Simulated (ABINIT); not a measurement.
# Excitons of MgF2 (Sellaite): kernels and approximations, part 3 of 3

Aim: the absorption spectrum of MgF2 (Sellaite) with electron-hole interaction, and what each part of the kernel does.

ABINIT 10.8.3; PBE and many-body steps on it, plane waves. Known limits of the many-body steps: not at the basis limit; coarse k mesh; bindings not settled in the k mesh.

So far. Step 11 (Empty states on the mesh, 4×4×6 mesh, 42 bands): On this mesh the gap is 7.299 eV.

### Step 13. Negative scissors

Level of this step: Bethe-Salpeter equation on PBE with a scissors shift, plane waves, norm-conserving pseudopotentials (ABINIT).

run.abi

```
acell 3*1.0 Angstrom
rprim 
  4.625000000000 0.000000000000 0.000000000000
  0.000000000000 4.625000000000 0.000000000000
  0.000000000000 0.000000000000 3.052000000000
ntypat 2
znucl 12 9
natom 6
typat 1 1 2 2 2 2
xred 
  0.000000000000 0.000000000000 0.000000000000
  0.500000000000 0.500000000000 0.500000000000
  0.303000000000 0.303000000000 0.000000000000
  0.197000000000 0.803000000000 0.500000000000
  0.697000000000 0.697000000000 0.000000000000
  0.803000000000 0.197000000000 0.500000000000
pp_dirpath "pseudos"
pseudos "Mg.upf, F.upf"
ecut 38
ngkpt 4 4 4
nshiftk 1
shiftk 0 0 0
kptopt 1
chksymbreak 0
istwfk *1
occopt 1
irdwfk 1
optdriver 99
bs_calctype 1
mbpt_sciss -3.0 eV
bs_loband 21
nband 26
bs_exchange_term 1
bs_coulomb_term 11
bs_coupling 0
bs_algorithm 1
bs_freq_mesh 0 7 0.05 eV
zcut 0.15 eV
ecuteps 3.6
ecutwfn 19
inclvkb 2
irdscr 1
indata_prefix "in"
outdata_prefix "out"
tmpdata_prefix "tmp"
```

Command:

```sh
OMP_NUM_THREADS=1 mpirun -n 4 abinit run.abi > log
```

Numbers of over 12 decimals in the logs are rounded to 6 here.

The program printed:

```text
.Version 10.8.3 of ABINIT. v10.8.2 released Aug 2026.

 Symmetries : space group P4_2/m n m (#136); Bravais tP (primitive tetrag.)
[... echo of the input left out ...]
== DATASET  1 ==================================================================
-   mpi_nproc: 4, omp_nthreads: 1 (-1 if OMP is not activated)

--- !DatasetInfo
iteration_state: {dtset: 1, }
dimensions: {natom: 6, nkpt: 18, mband: 26, nsppol: 1, nspinor: 1, nspden: 1, mpw: 1756, }
cutoff_energies: {ecut:  19.0, pawecutdg:  -1.0, }
electrons: {nelect:   4.80000000E+01, charge:   0.00000000E+00, occopt:   1.00000000E+00, tsmear:   1.00000000E-02, }

 Exciton: Calculation of dielectric properties by solving the Bethe-Salpeter equation
 in frequency domain and reciprocal space on a transitions basis set.
 Based on a program developed by L. Reining, V. Olevano, F. Sottile,
 S. Albrecht, and G. Onida. Incorporated in ABINIT by M. Giantomassi.

.Using double precision arithmetic ; gwpc =  8

[... cell and pseudopotentials left out ...]
--------------------------------------------------------------------------------

 ==== K-mesh for the wavefunctions ====
 Number of points in the irreducible wedge :    18
[... list of points left out ...]
 Together with 16 symmetry operations and time-reversal symmetry
 yields    64 points in the full Brillouin Zone.

 ==== Q-mesh for the screening function ====
 Number of points in the irreducible wedge :    18
[... list of points left out ...]
 Together with 16 symmetry operations and time-reversal symmetry
 yields    64 points in the full Brillouin Zone.

 vcoul_init : cutoff-mode = AUXILIARY_FUNCTION
 q-points for optical limit:   1
     1)      0.000010    0.000020    0.000030
 setmesh: FFT mesh size selected  =    30x   30x   20
[...]
average of density, n =  0.108634
 r_s =    1.3001
 omega_plasma =   31.7935 [eV]

. Writing resonant excitonic Hamiltonian on file out_BSR; file size=   0.00 [Gb].
 Direct diagonalization of the resonant excitonic Hamiltonian, Matrix size= 512
. Using LAPACK sequential version.
 Excitonic eigenvalues in eV up to n=   32
   2.52353   2.93981   2.94682   3.37032   3.53180   3.80687   3.80995   3.90800
   3.91440   3.98678   4.01506   4.06889   4.30380   4.42059   4.43551   4.45757
   4.46093   4.46511   4.46840   4.53293   4.55557   4.65409   4.67439   4.68341
   4.69792   4.76755   4.80884   4.81010   4.83886   4.84201   4.89164   4.96060

 First excitonic eigenvalue=    2.52 [eV]
 Last  excitonic eigenvalue=   11.00 [eV]

 GW  direct gap       4.15  0.00 [eV]
 EXC direct gap       2.52  0.00 [eV]
 EXC binding energy   1.63  0.00 [eV]

 Excitonic eigenvalues up to the GW energy gap [eV]
  1 (  2.52  0.00)
  2 (  2.94  0.00)
  3 (  2.95  0.00)
[...]
11 (  4.02  0.00)
 12 (  4.07  0.00)

 Macroscopic dielectric function:
 omega [eV] <KS_RPA_nlf>  <GW_RPA_nlf>  <BSE>
   0.0000   1.2314   0.0000   1.3282   0.0000   1.5585   0.0000
   0.0500   1.2314   0.0000   1.3282   0.0001   1.5586   0.0006
   0.1000   1.2314   0.0001   1.3282   0.0002   1.5589   0.0012
[...]
0.4000   1.2317   0.0003   1.3293   0.0008   1.5649   0.0050
   0.4500   1.2318   0.0003   1.3296   0.0009   1.5667   0.0056

 Writing KS-RPA macroscopic dielectric function without local fields to file: out_RPA_NLF_MDF
 Writing GW-RPA macroscopic dielectric function without local fields to file: out_GW_NLF_MDF
 Writing EXC Macroscopic dielectric function to file: out_EXC_MDF

== END DATASET(S) ==============================================================
================================================================================

 -outvars: echo values of variables after computation  --------
           etotal      0.0000000000E+00
            nband          26
             nkpt          18
          spgroup         136
 [... the other variables as echoed above ...]

 Calculation completed.
```

It took 17 s on 4 MPI ranks of Intel Xeon Platinum 8259CL at 2.50GHz (Skylake/Cascade Lake), shared host; peak memory 0.54 GiB; 68 s of CPU time.

The run ended normally, though the input holds a fault or crude settings.

The fault put into this input: negative scissors.

### Step 14. The runs together

Times are wall times on 4 MPI ranks of Intel Xeon Platinum 8259CL at 2.50GHz (Skylake/Cascade Lake), shared host, good to a factor of about two.

```csv
run,mesh,transitions,broadening (eV),direct gap (eV),lowest state (eV),binding (eV),mesh cell's term (eV),tallest peak (eV),height,time
excitons,4×4×4,2304,0.15,11.303,9.614,1.689,1.316,10.00,3.06,5.2 min
triplet (no exchange term),4×4×4,1536,0.15,11.303,9.604,1.699,1.316,-,-,2.1 min
beyond Tamm-Dancoff,4×4×4,1152,0.15,11.303,9.650,1.653,1.316,10.00,2.35,3.1 min
model screening,4×4×4,2304,0.15,11.303,-,-,1.316,10.00,2.97,3.5 min
"denser, shifted k mesh (4×4×6)",4×4×6,4608,0.15,11.451,-,-,1.150,10.00,4.25,14 min
"denser, shifted k mesh (4×4×6)",4×4×6,4608,0.15,11.451,-,-,1.150,10.00,4.25,14 min
```

### Step 15. Results

| Quantity | Value |
| --- | --- |
| excitons | lowest state 9.614 eV (not settled in the k mesh) |
| triplet (no exchange term) | lowest state 9.604 eV (not settled in the k mesh) |
| beyond Tamm-Dancoff | lowest state 9.650 eV (not settled in the k mesh) |
| model screening | tallest peak 10.0 eV |
| denser, shifted k mesh (4×4×6) | tallest peak 10.0 eV |
| denser, shifted k mesh (4×4×6) | tallest peak 10.0 eV |

On the 4×4×4 mesh the lowest exciton lies at 9.614 eV, 1.689 eV below the direct gap; one cell of the mesh carries a screened Coulomb term of 1.32 eV by a cubic estimate, rough for this lattice, so this binding is not shown settled. That state is dark or weak; the first strong one lies at 10.003 eV. Bindings below are those of the lowest state. Triplet (no exchange term), against «excitons (4×4×4)»: the lowest state moves by −0.010 eV (keys changed: bs_loband, nband, bs_exchange_term and bs_freq_mesh). Triplets are dark. Beyond Tamm-Dancoff, against «excitons (4×4×4)»: the lowest state moves by +0.036 eV (keys changed: nband, bs_coupling and bs_freq_mesh). Model screening, against «excitons (4×4×4)»: the tallest peak stays (keys changed: bs_coulomb_term, bs_algorithm, irdscr, mdf_epsinf, irdden, bs_haydock_niter and bs_haydock_tol). Denser, shifted k mesh (4×4×6), against «model screening (4×4×4)»: the tallest peak stays (keys changed: ngkpt, shiftk, kptopt, bs_loband, ecuteps and the band window). Denser, shifted k mesh (4×4×6), against «denser, shifted k mesh (4×4×6)»: the tallest peak stays. For «beyond Tamm-Dancoff» the program prints the energy to 0.01 eV alone, so further digits and smaller shifts mean nothing. A rigid shift treats all transitions alike. In the G0W0 table the openings from the upper filled bands to the empty bands at the same k run from +4.13 to +4.58 eV (median +4.56), where the shift is +4.15 eV, so peaks stand off by such differences. Lines within a few meV of each other can be one level split by numerical noise, or distinct levels. Screening is static and electronic alone, and only transitions inside the band window count. The 4×4×4 mesh is coarse for this cell, which bears on the long-range parts of exchange and screening.

[Paths, hosts, dates, memory and timing lines, banners, echoed tables and standing remarks are left out of the program output.]

[Logs are printed without paths, hosts, clocks, repeated set-up lines and the standing remarks that a program may print on its own settings, such as how far it seeks lower states.]

[Runs of the session that timed out or met a known fault of the program may be left out.]

[Hosts, paths, dates, database ids (printed as entryN), source tags and the programs' standing remarks are cut or masked in the printed files.]

[G0W0 gaps are taken among the corrected bands and points alone; a level outside them can change the order at an edge.]

[Where the unnamed code stands beside ABINIT at settings called matched, ABINIT's density can come from a denser mesh and the files from another edition; pairs whose starting gaps differed by over 0.03 eV were left out, so agreement reads better than it is.]
